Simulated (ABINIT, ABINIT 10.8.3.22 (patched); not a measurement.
# A GW chain in ABINIT: H (Cmce)

How does a plane-wave GW calculation on H (Cmce) run from the first input to the gap?

Calculated with ABINIT 10.8.3.22 (patched build); PBEsol and many-body steps on it, plane waves.

### Step 1. The starting structure

It takes space group Cmce (No. 64, orthorhombic). Conventional cell: a = 5.247 Å, b = 5.134 Å, c = 4.142 Å, α = 90.00°, β = 90.00°, γ = 90.00°. Nearest to H lie 1 H at 0.74 Å.

The cell and positions are those that the Materials Project relaxed with its own functionals (PBE, PBE+U or r2SCAN), kept fixed.

### Step 2. Ground state

This step: ABINIT 10.8.3.22 (patched build); DFT, PBEsol, plane waves, norm-conserving pseudopotentials.

The ground-state density comes first.

The input, run.abi:

```
acell 3*1.0 Angstrom
rprim 
  2.623481379900 -2.566904816800 0.000000000000
  2.623481379900 2.566904816800 0.000000000000
  0.000000000000 0.000000000000 4.141818000000
ntypat 1
znucl 1
natom 4
typat 1 1 1 1
xred 
  0.953295630000 0.046704370000 0.068508890000
  0.453295630000 0.546704370000 0.431491110000
  0.546704370000 0.453295630000 0.568508890000
  0.046704370000 0.953295630000 0.931491110000
pp_dirpath "pseudos"
pseudos "H.upf"
ecut 32
ngkpt 6 6 6
nshiftk 1
shiftk 0 0 0
kptopt 1
chksymbreak 0
nband 8
occopt 1
tolvrs 1e-10
nstep 60
prtwf 0
optforces 0
optstress 0
indata_prefix "in"
outdata_prefix "out"
tmpdata_prefix "tmp"
```

The run is started by

```console
$ abinit run.abi > log
```

Numbers of over 12 decimals in the logs are rounded to 6 here.

What it wrote:

```text
.Version 10.8.3.22 of ABINIT. v10.8.2 released Aug 2026.

 Symmetries : space group Cm c a (# 64); Bravais oC (1-face-center ortho.)
================================================================================
 Values of the parameters that define the memory need of the present run
     intxc =       0    ionmov =       0      iscf =       7    lmnmax =       3
     lnmax =       3     mgfft =      40  mpssoang =       2    mqgrid =    3001
     natom =       4  nloc_mem =       1    nspden =       1   nspinor =       1
    nsppol =       1      nsym =       8    n1xccc =       0    ntypat =       1
    occopt =       1   xclevel =       2
-    mband =           8        mffmem =           1         mkmem =          52
       mpw =        3277          nfft =       51840          nkpt =          52
================================================================================
  Rough estimation (10% accuracy) of disk space for files :
================================================================================

--------------------------------------------------------------------------------
------------- Echo of variables that govern the present computation ------------
--------------------------------------------------------------------------------
 -outvars: echo values of preprocessed input variables --------
            acell      1.8897261259E+00  1.8897261259E+00  1.8897261259E+00 Bohr

      chksymbreak           0
             ecut      3.20000000E+01 Hartree
-          fftalg         112

              ixc     -116133
              kpt      0.00000000E+00  0.00000000E+00  0.00000000E+00
                       1.66666667E-01  0.00000000E+00  0.00000000E+00
                       3.33333333E-01  0.00000000E+00  0.00000000E+00
                       5.00000000E-01  0.00000000E+00  0.00000000E+00
                       1.66666667E-01  1.66666667E-01  0.00000000E+00
                       3.33333333E-01  1.66666667E-01  0.00000000E+00
                       5.00000000E-01  1.66666667E-01  0.00000000E+00
                      -3.33333333E-01  1.66666667E-01  0.00000000E+00
                      -1.66666667E-01  1.66666667E-01  0.00000000E+00
   [... 39 further rows ...]
                       3.33333333E-01  3.33333333E-01  5.00000000E-01
                       5.00000000E-01  3.33333333E-01  5.00000000E-01
                       outvar_i_n : Printing only first  50 k-points.
         kptrlatt        6    0    0      0    6    0      0    0    6
          kptrlen      4.16160246E+01
P           mkmem          52
            natom           4
            nband           8
            ngfft          36      36      40
             nkpt          52
            nstep          60
             nsym           8
           ntypat           1
              occ      2.000000  2.000000  0.000000  0.000000  0.000000  0.000000
                       0.000000  0.000000
        optforces           0
        optstress           0
            prtwf           0
            rprim      2.6234813799E+00 -2.5669048168E+00  0.0000000000E+00
[...]
spgroup          64

           tolvrs      1.00000000E-10

             xred      9.5329563000E-01  4.6704370000E-02  6.8508890000E-02
[...]
znucl        1.00000

================================================================================

 chkinp: Checking input parameters for consistency.

================================================================================
== DATASET  1 ==================================================================
-   mpi_nproc: 1, omp_nthreads: -1 (-1 if OMP is not activated)

--- !DatasetInfo
iteration_state: {dtset: 1, }
dimensions: {natom: 4, nkpt: 52, mband: 8, nsppol: 1, nspinor: 1, nspden: 1, mpw: 3277, }
cutoff_energies: {ecut:  32.0, pawecutdg:  -1.0, }
electrons: {nelect:   4.00000000E+00, charge:   0.00000000E+00, occopt:   1.00000000E+00, tsmear:   1.00000000E-02, }

 Real(R)+Recip(G) space primitive vectors, cartesian coordinates (Bohr,Bohr^-1):
 R(1)=  4.9576613 -4.8507471  0.0000000  G(1)=  0.1008540 -0.1030769  0.0000000
 R(2)=  4.9576613  4.8507471  0.0000000  G(2)=  0.1008540  0.1030769  0.0000000
 R(3)=  0.0000000  0.0000000  7.8269017  G(3)=  0.0000000  0.0000000  0.1277645
 Unit cell volume ucvol=  3.7644832E+02 bohr^3
 Angles (23,13,12)=  9.00000000E+01  9.00000000E+01  8.87509716E+01 degrees

 getcut: wavevector=  0.0000  0.0000  0.0000  ngfft=  36  36  40
         ecut(hartree)=     32.000   => boxcut(ratio)=   2.00692

--- Pseudopotential description ------------------------------------------------
- H Generated using ONCVPSP code by D. R. Hamann
-  1.00000   1.00000  180301                  znucl, zion, pspdat
12 -116133 1 -1 1180                          pspcod,pspxc,lmax,lloc,mmax
     nproj     2     1
  pspatm : epsatm=    0.35585368
         --- l  ekb(1:nproj) -->
[...]
1   -0.494138
 pspatm: atomic psp has been read  and splines computed

   5.69365882E+00                                ecore*ucvol(ha*bohr**3)
--------------------------------------------------------------------------------

_setup2: Arith. and geom. avg. npw (full set) are    3255.014    3255.002

================================================================================

--- !BeginCycle
iteration_state: {dtset: 1, }
solver: {iscf: 7, nstep: 60, nline: 4, wfoptalg: 0, }
tolerances: {tolvrs: 1.00E-10, }

     iter   Etot(hartree)      deltaE(h)  residm     vres2
 ETOT  1  -2.281030    -2.281E+00 3.172E-02 6.771E+01
 ETOT  2  -2.295163    -1.413E-02 7.461E-04 3.067E+00
 ETOT  3  -2.295189    -2.551E-05 3.320E-05 2.081E-01
 ETOT  4  -2.295192    -3.436E-06 2.648E-06 2.479E-03
 ETOT  5  -2.295192    -6.339E-08 2.888E-07 4.447E-05
 ETOT  6  -2.295192    -1.107E-09 3.135E-08 4.263E-07
 ETOT  7  -2.295192    -3.287E-12 3.699E-09 1.800E-08
 ETOT  8  -2.295192    -1.550E-13 4.772E-10 3.117E-10
 ETOT  9  -2.295192    -5.196E-14 5.496E-11 8.129E-12

 At SCF step    9       vres2   =  8.13E-12 < tolvrs=  1.00E-10 =>converged.

--- !ResultsGS
iteration_state: {dtset: 1, }
comment   : Summary of ground state results
lattice_vectors:
- [  4.9576613,  -4.8507471,   0.0000000, ]
- [  4.9576613,   4.8507471,   0.0000000, ]
- [  0.0000000,   0.0000000,   7.8269017, ]
lattice_lengths: [   6.93600,    6.93600,    7.82690, ]
lattice_angles: [ 90.000,  90.000,  88.751, ] # degrees, (23, 13, 12)
lattice_volume:   3.7644832E+02
convergence: {deltae: -5.196E-14, res2:  8.129E-12, residm:  5.496E-11, diffor:  0.000E+00, }
etotal    :  -2.29519204E+00
entropy   :   0.00000000E+00
fermie    :  -3.06689192E-01
cartesian_stress_tensor: null
pressure_GPa: null
xred      :
- [  9.5330E-01,   4.6704E-02,   6.8509E-02,  H]
- [  4.5330E-01,   5.4670E-01,   4.3149E-01,  H]
- [  5.4670E-01,   4.5330E-01,   5.6851E-01,  H]
- [  4.6704E-02,   9.5330E-01,   9.3149E-01,  H]
cartesian_forces: null
force_length_stats: {min: null, max: null, mean: null, }

 Integrated electronic density in atomic spheres:
 ------------------------------------------------
 Atom  Sphere_radius  Integrated_density
[...]
4        2.00000          1.49183543
================================================================================

 ----iterations are completed or convergence reached----

 Mean square residual over all n,k,spin=   13.532E-14; max=  54.963E-12
 reduced coordinates (array xred) for    4 atoms
       0.953295630000      0.046704370000      0.068508890000
       0.453295630000      0.546704370000      0.431491110000
       0.546704370000      0.453295630000      0.568508890000
       0.046704370000      0.953295630000      0.931491110000
 rms dE/dt=  0.0000E+00; max dE/dt=  0.0000E+00; dE/dt below (all hartree)
    1       0.000000000000      0.000000000000      0.000000000000
    2       0.000000000000      0.000000000000      0.000000000000
    3       0.000000000000      0.000000000000      0.000000000000
    4       0.000000000000      0.000000000000      0.000000000000

 cartesian coordinates (angstrom) at end:
    1      2.623481    -2.327133     0.283751
    2      2.623481     0.239771     1.787158
    3      2.623481    -0.239771     2.354660
    4      2.623481     2.327133     3.858067
 length scales=  1.889726125908  1.889726125908  1.889726125908 bohr
              =  1.000000000000  1.000000000000  1.000000000000 angstroms
 prteigrs : about to open file out_EIG
 Fermi (or HOMO) energy (hartree) =  -0.30669   Average Vxc (hartree)=  -0.17992
 Eigenvalues (hartree) for nkpt=  52  k points:
 kpt#   1, nband=  8, wtk=  0.00463, kpt=  0.0000  0.0000  0.0000 (reduced coord)
  -0.37352   -0.30669    0.10854    0.15654    0.17345    0.25001    0.26008    0.31380
 prteigrs : prtvol=0 or 1, do not print more k-points.

--- !EnergyTerms
iteration_state     : {dtset: 1, }
comment             : Components of total free energy in Hartree
kinetic             :  2.19603137963947E+00
hartree             :  8.27909595030959E-01
xc                  : -1.33534534985806E+00
Ewald energy        : -5.48518012106261E-01
psp_core            :  1.51246759807099E-02
local_psp           : -3.06200997318263E+00
non_local_psp       : -3.88384354682023E-01
total_energy        : -2.29519203917783E+00
total_energy_eV     : -6.24553570867688E+01
band_energy         : -1.32834635874392E+00

== END DATASET(S) ==============================================================
================================================================================

 -outvars: echo values of variables after computation  --------
           etotal     -2.2951920392E+00
            nband           8
             nkpt          52
          spgroup          64
 [... the other variables as echoed above ...]

 Calculation completed.
```

Wall time 32 s (1 MPI rank of Intel Xeon Platinum 8259CL at 2.50GHz (Skylake/Cascade Lake), shared host); peak memory 0.09 GiB.

Numbers from this step:

```yaml
total_energy: -62.4554 eV
gap: 9.148 eV
k_of_the_valence_top: 0, 0, 0
k_of_the_conduction_bottom: 0.5, 0, 0.5
least_direct_gap: 9.771 eV
```

The gap is indirect, with the least direct gap 0.62 eV higher.

[end of part 1 of 3]

[Paths, hosts, dates, memory and timing lines, banners, echoed tables and standing remarks are left out of the program output.]

[Logs are printed without paths, hosts, clocks, repeated set-up lines and the standing remarks that a program may print on its own settings, such as how far it seeks lower states.]

[Runs of the session that timed out or met a known fault of the program may be left out.]

[Hosts, paths, dates, database ids (printed as entryN), source tags and the programs' standing remarks are cut or masked in the printed files.]

[G0W0 gaps are taken among the corrected bands and points alone; a level outside them can change the order at an edge.]

[Where the unnamed code stands beside ABINIT at settings called matched, ABINIT's density can come from a denser mesh and the files from another edition; pairs whose starting gaps differed by over 0.03 eV were left out, so agreement reads better than it is.]
